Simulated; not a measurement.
## ZrO2 (P4_2/nmc): energy less the reference against volume, fitted and tested on a withheld row

System: ZrO2 (P4_2/nmc), 4 O and 2 Zr in the cell. From the study “ZrO2 (P4_2/nmc): zone-centre modes under pressure”.

Method: DFT LDA, scalar-relativistic, plane waves, PAW; PAW set soft_1. Settings shared by all rows: cutoff 420 eV. The PAW files were made for PBE; the program adapts parts of them to the functional of the run, but their partial waves stay those of PBE, an approximation that was not tested in this session. Only the zone centre was solved, so an instability at another wavevector cannot show here.

Each row is one cell with its response, relaxed at fixed volume as far as symmetry leaves anything free; energies are extrapolated to zero smearing, and E0 is that at rest; the axis is the Cartesian z axis of the cell; shape and atoms are relaxed in each cell where symmetry leaves them free.

Computed values, one withheld:

```csv
volume (Å³/atom),energy less the reference (meV/atom)
9.707,86.18
9.9227,52.70
10.138,28.33
10.354,?
10.57,2.85
10.678,0.68
10.786,0.00
11.001,2.63
11.217,10.14
11.433,21.78
```

What energy less the reference should the row at volume = 10.354 Å³/atom hold? Fit a suitable law to the other rows.

**Law.** Energy against volume follows the Birch–Murnaghan form, which is a polynomial in the Eulerian strain: third order, a cubic in t = (V/10.678)^(−2/3) − 1. In symbols, E = c0 + c1 t + c2 t² + c3 t³, with energy less the reference in meV/atom.

**Fit.** Least squares on 9 rows gives c0 = 0.70544, c1 = 211.289, c2 = 15896.3 and c3 = 11258.9.

```csv
volume (Å³/atom),t,computed,fit,computed − fit
9.707,0.065622,86.18,86.206,-0.026
9.9227,0.050123,52.70,52.650,0.050
10.138,0.035202,28.33,28.333,-0.003
10.57,0.0068002,2.85,2.881,-0.031
10.678,0,0.68,0.705,-0.025
10.786,-0.0066865,0.00,0.000,0.000
11.001,-0.019671,2.63,2.615,0.015
11.217,-0.032297,10.14,10.083,0.057
11.433,-0.044524,21.78,21.817,-0.037
```

The slope vanishes at t = -0.006693, so the minimum lies at V = 10.678 × (1 + t)^(−3/2) = 10.79 Å³/atom. There B = V d²E/dV² = (4/9)(1 + t)² (d²E/dt²) / V = 204 GPa.

**Prediction.** At volume = 10.354 Å³/atom, t = 0.020754, so the law predicts 12.038 meV/atom. The computed value is 12.04 meV/atom, within one unit of its last digit of the prediction. The row lies between fitted rows, so this is an interpolation. The miss is of the size of the rounding of the printed values.

Measured cost of this study's runs, whether or not they are used above (LDA, ZrO2, 6 atoms, cutoff 420 eV), all on 8 threads of Arm Neoverse V1, shared host:

| run | k-mesh | runs | wall time |
| --- | --- | --- | --- |
| cell relaxation | 6×6×6 | 1 | 6.9 s |
| cell relaxation | 8×8×6 | 10 | 2.3 to 8.6 s each |
| DFPT phonons and Raman tensors | 8×8×6 | 1 | 2.3 min |
| DFPT phonons | 8×8×6 | 9 | 47 to 59 s each |

[Logs are printed without paths, hosts, clocks, repeated set-up lines and the standing remarks that a program may print on its own settings, such as how far it seeks lower states.]

[Hosts, paths, dates, database ids (printed as entryN), source tags and the programs' standing remarks are cut or masked in the printed files.]
